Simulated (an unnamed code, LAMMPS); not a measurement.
**Amorphous cis-polybutadiene (as short chains C26H42) at 500 K (204 atoms) in motion**

Wanted: a short trajectory of amorphous cis-polybutadiene (as short chains C26H42) at 500 K (204 atoms) with its pair distributions.

Program: the unnamed code. Level of theory: Kohn-Sham DFT, PBE+D3(BJ), PAW (set soft_2), plane waves. Results are calculated unless marked as measured.

## Step 1: The starting structure

The cell holds 204 atoms: 78 C and 126 H. Cell: a = 12.968 Å, b = 12.968 Å, c = 12.968 Å, α = 90.0°, β = 90.0°, γ = 90.0°. 3 cis-polybutadiene chains of 6 units with methyl end groups placed at random, at 0.81 g/cm³; overlaps pushed apart, then 20 ps at 800 K with MMFF94 bonds, angles, torsions, charges and radii (Halgren, J. Comput. Chem. 17, 490 (1996)) in harmonic and 12-6 forms. Snapshot after 30 ps at 500 K and fixed volume.

Limits known from the start: The network of contacts between molecules at the start is that of the classical potential that made the cell. The density was typed from a rule of thumb and may lie off the real one at this temperature. Sampling is at Γ alone, for a cell whose shortest periodic width is 13 Å.

## Step 2: The classical run that made the cell

A classical potential makes the cell.

This step: classical MD, MMFF94 bonds, angles, torsions, charges and radii (Halgren, J. Comput. Chem. 17, 490 (1996)) in harmonic and 12-6 forms; charges of ions scaled by 0.8 (LAMMPS 22 Jul 2025 - Update 4).

Contents of in.lmp:

```
# amorphous cis-polybutadiene
units real
atom_style full
boundary p p p
bond_style harmonic
angle_style harmonic
dihedral_style opls
improper_style harmonic
special_bonds lj 0 0 0.5 coul 0 0 0.75
read_data data.lmp
neigh_modify delay 0 every 1 check yes one 4000
comm_modify cutoff 12.0
timestep 0.5
thermo_style custom step time temp pe press density
thermo_modify norm yes
# push overlapping molecules apart
pair_style soft 2.6
pair_coeff * * 0.0
variable a equal ramp(1,60)
fix ad all adapt 1 pair soft a * * v_a
velocity all create 800 23302 mom yes dist gaussian
fix lim all nve/limit 0.03
fix lan all langevin 800 800 50 23303 zero yes
thermo 1000
run 3000 post no
unfix ad
pair_style lj/cut/coul/long 9.0
pair_modify mix arithmetic tail yes
pair_coeff 1 1 0.0678 3.3680   # C
pair_coeff 2 2 0.0678 3.5860   # C
pair_coeff 3 3 0.0216 2.5400   # H
kspace_style pppm 1.0e-4
thermo 100
minimize 1e-5 1e-3 300 3000
# [... 15 lines left out ...]
compute msd all msd com yes
thermo 7500
fix md all nvt temp 500 500 100
run 30000 post no
print "== T500: mean square displacement over the hold $(c_msd[4]:%.2f) A^2"
unfix md
uncompute msd
write_dump all custom T500.dump id type xs ys zs modify sort id
```

Started as:

```bash
$ lmp -in in.lmp -log none -nocite
```

Numbers of over 12 decimals in the logs are rounded to 6 here.

Log:

```text
LAMMPS (22 Jul 2025 - Update 4)
Reading data file ...
  orthogonal box = (0 0 0) to (12.96832 12.96832 12.96832)
  204 atoms
  orthogonal box = (0 0 0) to (12.96832 12.96832 12.96832)
  201 bonds
  360 angles
  477 dihedrals
  36 impropers
   Step          Time           Temp          PotEng         Press         Density
         0   0              800            0.14758173    -6784.868       0.80999965
      1000   500            644.81553      2.0389744      11807.248      0.80999965
      2000   1000           591.01306      2.0812898      22122.31       0.80999965
      3000   1500           630.59199      2.3052047      25705.608      0.80999965
Loop on 1 MPI rank(s) for 3000 steps with 204 atoms
PPPM initialization ...
  G vector (1/distance) = 0.25356821
  grid = 5 5 5
  estimated relative force accuracy = 3.4705592e-05
   Step          Time           Temp          PotEng         Press         Density
[... 14 lines left out ...]
      2000   1000           623.43617      2.244829       10974.707      0.80999965
Loop on 1 MPI rank(s) for 2000 steps with 204 atoms
   Step          Time           Temp          PotEng         Press         Density
      2000   1000           623.43617      2.244829       10974.707      0.80999965
[... 5 lines left out ...]
Loop on 1 MPI rank(s) for 20000 steps with 204 atoms
   Step          Time           Temp          PotEng         Press         Density
[... 4 lines left out ...]
Loop on 1 MPI rank(s) for 20000 steps with 204 atoms
   Step          Time           Temp          PotEng         Press         Density
[... 2 lines left out ...]
     52500   51500          515.96697      1.8665924     -5823.0655      0.80999965
     60000   59000          530.64666      1.8524915      5105.9118      0.80999965
     67500   66500          501.25959      1.8089425     -5918.6678      0.80999965
     72000   71000          548.89366      1.8140266      14727.153      0.80999965
Loop on 1 MPI rank(s) for 30000 steps with 204 atoms
== T500: mean square displacement over the hold 43.06 A^2
```

The input also reads data.lmp (atoms, bonds and types; not printed here).

## Step 3: Single point at the start

The forces at the start show how far the geometry lies from a minimum of this functional.

Contents of input.yaml:

```yaml
crystal:
  lattice:
    - [12.96832, 0.0, 0.0]
    - [0.0, 12.96832, 0.0]
    - [0.0, 0.0, 12.96832]
  atoms:
    - { symbol: C, position: [0.91355, 0.43965, 0.99474] }
    - { symbol: C, position: [0.00539, 0.38601, 0.03359] }
    - { symbol: C, position: [0.98603, 0.30343, 0.11316] }
    - { symbol: C, position: [0.97072, 0.3241, 0.21267] }
    - { symbol: C, position: [0.97861, 0.42124, 0.27355] }
    - { symbol: C, position: [0.87278, 0.43659, 0.31987] }
    - { symbol: C, position: [0.81262, 0.49965, 0.24506] }
    - { symbol: C, position: [0.71559, 0.48495, 0.21155] }
    - { symbol: C, position: [0.64549, 0.41113, 0.25854] }
    - { symbol: C, position: [0.53805, 0.45967, 0.27868] }
    - { symbol: C, position: [0.46346, 0.38836, 0.3196] }
    - { symbol: C, position: [0.37267, 0.35958, 0.28031] }
    - { symbol: C, position: [0.31139, 0.41744, 0.19812] }
    - { symbol: C, position: [0.28955, 0.35394, 0.1015] }
    - { symbol: C, position: [0.32936, 0.40661, 0.01314] }
    - { symbol: C, position: [0.36841, 0.35298, 0.93182] }
    - { symbol: C, position: [0.37716, 0.24438, 0.92612] }
    - { symbol: C, position: [0.47201, 0.19312, 0.96967] }
    - { symbol: C, position: [0.57431, 0.24698, 0.96438] }
    - { symbol: C, position: [0.65006, 0.23478, 0.03106] }
    - { symbol: C, position: [0.64489, 0.15054, 0.11604] }
    - { symbol: C, position: [0.75648, 0.12659, 0.1531] }
    - { symbol: C, position: [0.75497, 0.14579, 0.26438] }
    - { symbol: C, position: [0.80326, 0.09299, 0.33524] }
    - { symbol: C, position: [0.88029, 0.00654, 0.32392] }
    - { symbol: C, position: [0.82225, 0.90276, 0.32922] }
    - { symbol: H, position: [0.85406, 0.38036, 0.98442] }
    - { symbol: H, position: [0.88742, 0.48889, 0.057] }
    - { symbol: H, position: [0.92361, 0.49463, 0.93503] }
    - { symbol: H, position: [0.06676, 0.43542, 0.05501] }
    - { symbol: H, position: [0.04133, 0.34597, 0.96888] }
    - { symbol: H, position: [0.96032, 0.22491, 0.08736] }
    [... 166 atom lines left out ...]
    - { symbol: H, position: [0.78198, 0.87538, 0.84656] }
    - { symbol: H, position: [0.881, 0.88882, 0.04901] }
    - { symbol: H, position: [0.77036, 0.8391, 0.01146] }
    - { symbol: H, position: [0.8777, 0.69356, 0.0272] }
    - { symbol: H, position: [0.89564, 0.71757, 0.89442] }
    - { symbol: H, position: [0.98638, 0.76193, 0.98894] }
kpoints:
  mp_grid: { grid: [1, 1, 1] }
hamiltonian:
  xc: pbe
  dispersion: d3bj
scf:
  occupations: { method: fixed }
output:
  forces: true
```

Started as:

```bash
$ dft run input.yaml --threads 4 --pin off --max-ram 8192MiB --backend cpu --events-out ev --progress --plain --runs-dir out
```

Log:

```text
Engine: dft, aarch64-unknown-linux-gnu
Pseudopotentials: kind: paw
Pseudopotential: C, paw, valence charge 4, recommended cutoff 420 eV (normal), C.paw
Pseudopotential: H, paw, valence charge 1, recommended cutoff 420 eV (normal), H.paw
[... 5 lines on functional and potentials left out ...]
Crystal: 204 atoms, lattice volume = 2180.977 Å³
Basis set: ecut = 420 eV, 42691 PW (Γ), exchange–correlation on 180×180×180 points (8 copies of the dense FFT grid, shifted against one another)
Bands: 423, of which v1, the nominal top of the filled ones, is band 219 counted from 1 (218 counted from 0)
Symmetry: 1 space group operations
Space group: P1 (ITA 1), of the structure as read, at distance tolerance 1.3e-4 Å
k-points: 1
[... 5 lines on functional and potentials left out ...]
Initial density: superposition of atomic densities (neutral atoms: chi_scale 0, normalization atom), corrected by the library's trained network
Initial wavefunctions: pseudopotential atomic-orbital guess
Functional: x = pbe(κ = 0.804, μ = 0.219515), c = pbe(β = 0.066725)
SCF iter   1: F=—  HF=-21585.565161 eV  |F-HF|=—  |Δ(HF+E_count)|=         —  Δρ=4.60e-3  dr2=5.70e-1  ethr=1.77e-3  ⟨swp⟩=5.0  Hψ=1320  notcnv=0  defer=200
preconditioner: auto → Resta (q_TF=auto, 2.088 Å⁻¹)  ε∞=2.2  [insulator: Δε(μ)=4.073 eV  Ē_g=15.274 eV  n_scr=340 (ndim 8)  ℏωp=16.6 eV  f_vac=0.263  ε∞_Penn≈2.2]
SCF iter   2: F=—  HF=-21585.507273 eV  |F-HF|=—  |Δ(HF+E_count)|=   5.79e-2  Δρ=2.34e-3  dr2=1.31e-1  ethr=1.30e-4  ⟨swp⟩=3.0  Hψ=594  notcnv=0  defer=202
SCF iter   3: F=—  HF=-21585.535944 eV  |F-HF|=—  |Δ(HF+E_count)|=   2.87e-2  Δρ=9.23e-4  dr2=2.85e-2  ethr=3.00e-5  ⟨swp⟩=3.0  Hψ=417  notcnv=0  defer=63
automatic band count: iteration 3 solves 284 bands in place of 423: the levels show a gap, and the empty bands left out lie too high to hold charge; the band table lists the bands solved (type scf.n_extra_bands for more)
SCF iter   4: F=—  HF=-21585.536535 eV  |F-HF|=—  |Δ(HF+E_count)|=   5.91e-4  Δρ=3.68e-4  dr2=4.59e-3  ethr=6.52e-6  ⟨swp⟩=3.0  Hψ=440  notcnv=0  defer=63
SCF iter   5: F=—  HF=-21585.536899 eV  |F-HF|=—  |Δ(HF+E_count)|=   3.64e-4  Δρ=1.17e-4  dr2=5.21e-4  ethr=1.05e-6  ⟨swp⟩=2.0  Hψ=437  notcnv=0  defer=63
SCF iter   6: F=—  HF=-21585.536926 eV  |F-HF|=—  |Δ(HF+E_count)|=   2.75e-5  Δρ=5.20e-5  dr2=9.46e-5  ethr=1.19e-7  ⟨swp⟩=2.0  Hψ=408  notcnv=0  defer=63
SCF iter   7: F=—  HF=-21585.536948 eV  |F-HF|=—  |Δ(HF+E_count)|=   2.22e-5  Δρ=2.39e-5  dr2=1.75e-5  ethr=2.16e-8  ⟨swp⟩=2.0  Hψ=498  notcnv=0  defer=63
SCF iter   8: F=—  HF=-21585.536940 eV  |F-HF|=—  |Δ(HF+E_count)|=   8.34e-6  Δρ=6.38e-6  dr2=1.35e-6  ethr=4.00e-9  ⟨swp⟩=2.0  Hψ=435  notcnv=0  defer=63
SCF iter   9: F=—  HF=-21585.536939 eV  |F-HF|=—  |Δ(HF+E_count)|=   1.43e-6  Δρ=2.72e-6  dr2=2.73e-7  ethr=3.08e-10  ⟨swp⟩=2.0  Hψ=409  notcnv=0  defer=63
SCF iter  10: F=-21585.536938 eV  HF=-21585.536939 eV  |F-HF|=4.69e-8  |Δ(HF+E_count)|=   1.70e-7  Δρ=1.27e-6  dr2=5.19e-8  ethr=2.28e-11  ⟨swp⟩=4.0  Hψ=882  notcnv=0
SCF 1 converged in 10 iterations: F = -21585.536938 eV  dr2 = 5.19e-8
  greatest PAW one-centre occupation: 0.690 electrons in one spin orbital (limit 2), on the C atom at site 75 (counted from 0), in its partial waves of l = 0
SCF converged after 10 iterations
Free energy (F): -21585.536938 eV
Harris-Foulkes:  -21585.536939 eV  (|F-HF|=4.69e-8)
Internal energy: -21585.536938 eV  (E = F + TS)
E sigma→0 (E₀):  -21585.536938 eV
Fermi energy:    -1.001339 eV
--- Per-component energies (eV) ---
  E_band       = -3273.245240
  E_kinetic    = 8928.597069
  E_local      = -28791.911301  (includes V_loc(G=0)·N_el)
  E_nonlocal   = 2352.848015
  E_hartree    = 10498.993286
  E_xc         = -4906.658325
  E_vxc        = -6131.471808  (∫ρ·V_xc dr)
  E_paw        = -7828.305069  (= ΣΔE_a)
  E_vpaw       = -629.117279  (= ΣTr[D̂ρ^β])
  E_aug_tail   = -0.175688  (compensation charges beyond the density's cutoff)
  E_ewald      = -1828.881931
  E_disp       = -10.042995  (pairwise vdW)
  E_smearing   = -0.000000  (= −TS)
  E_closure    = 0.000000  (closes the sum)
  Σ components = -21585.536938   (vs F -21585.536938, Δ=0.00e0)
--- Forces (eV/Å), atoms counted from 1 ---
  atom   1  C     -1.39617658     0.05329331     1.58190654
  atom   2  C      1.52164852    -2.28252888    -0.91739265
  atom   3  C     -1.01204361     0.43081053    -0.48567026
  atom   4  C      0.89790296     0.74412502    -1.44689919
  atom   5  C      1.05763080    -1.57752776    -0.32651927
  atom   6  C      0.29989510     1.34123527     0.43911701
  atom   7  C      0.45769974     1.80728168    -1.31666382
  atom   8  C      1.70630648     0.96794055     0.65552857
  atom   9  C     -0.59351739     0.81394456     2.92493966
  atom  10  C      0.43786797     0.55340612    -2.44236673
  atom  11  C     -0.48956258    -1.39558899     0.53451807
  atom  12  C     -0.39484711     1.59869971     0.10548132
  atom  13  C      0.15514639     0.66347838     1.37417950
  atom  14  C     -1.28125149    -0.61705345     0.54763868
[...]
atom 203  H     -0.22601061    -0.66553534    -1.53535576
  atom 204  H     -0.23737309    -0.35913048    -0.49399385
  max |Σ_I F_I| component: 1.55e-4 eV/Å
```

Elapsed: 17 s, on 4 threads of Arm Neoverse V2, shared host; peak memory 2.4 GiB.

In the SCF lines HF is the Harris–Foulkes energy and dr2 the Hartree energy of the density residual, in eV; the loop may stop once dr2 is under the threshold and the program's other checks hold. Hψ counts applications of the Hamiltonian.

Read from the output:

```yaml
free_energy: -21585.5369 eV
free_energy_per_atom: -105.8115 eV/atom
scf_cycles: 10
r_m_s_force_component: 1.049 eV/Å
longest_force: 4.412 eV/Å
fermi_energy: -1.001 eV
```

The r.m.s. force component of 1.0 eV/Å sets the starting point.

Neighbours are counted within 1.34 Å (H-C), 1.85 Å (C-C).

Length of the force by element and coordination:

```tsv
element	coordination	atoms	mean length of the force (eV/Å)	spread	least	most
C	all	78	2.18	0.795	0.453	4.41
C	3	36	2.14	0.863	0.453	4.15
C	4	42	2.21	0.730	0.846	4.41
H	all	126	1.25	0.679	0.198	3.21
```

(Part 1 of 3 ends here.)

[Logs are printed without paths, hosts, clocks, repeated set-up lines and the standing remarks that a program may print on its own settings, such as how far it seeks lower states.]

[Hosts, paths, dates, database ids (printed as entryN), source tags and the programs' standing remarks are cut or masked in the printed files.]

[The MMFF94 radii named for the starting cell were scaled by 0.96; in molecules described by MMFF94, hydrogen bound to N, O or S took a small fixed 12-6 site in their place.]
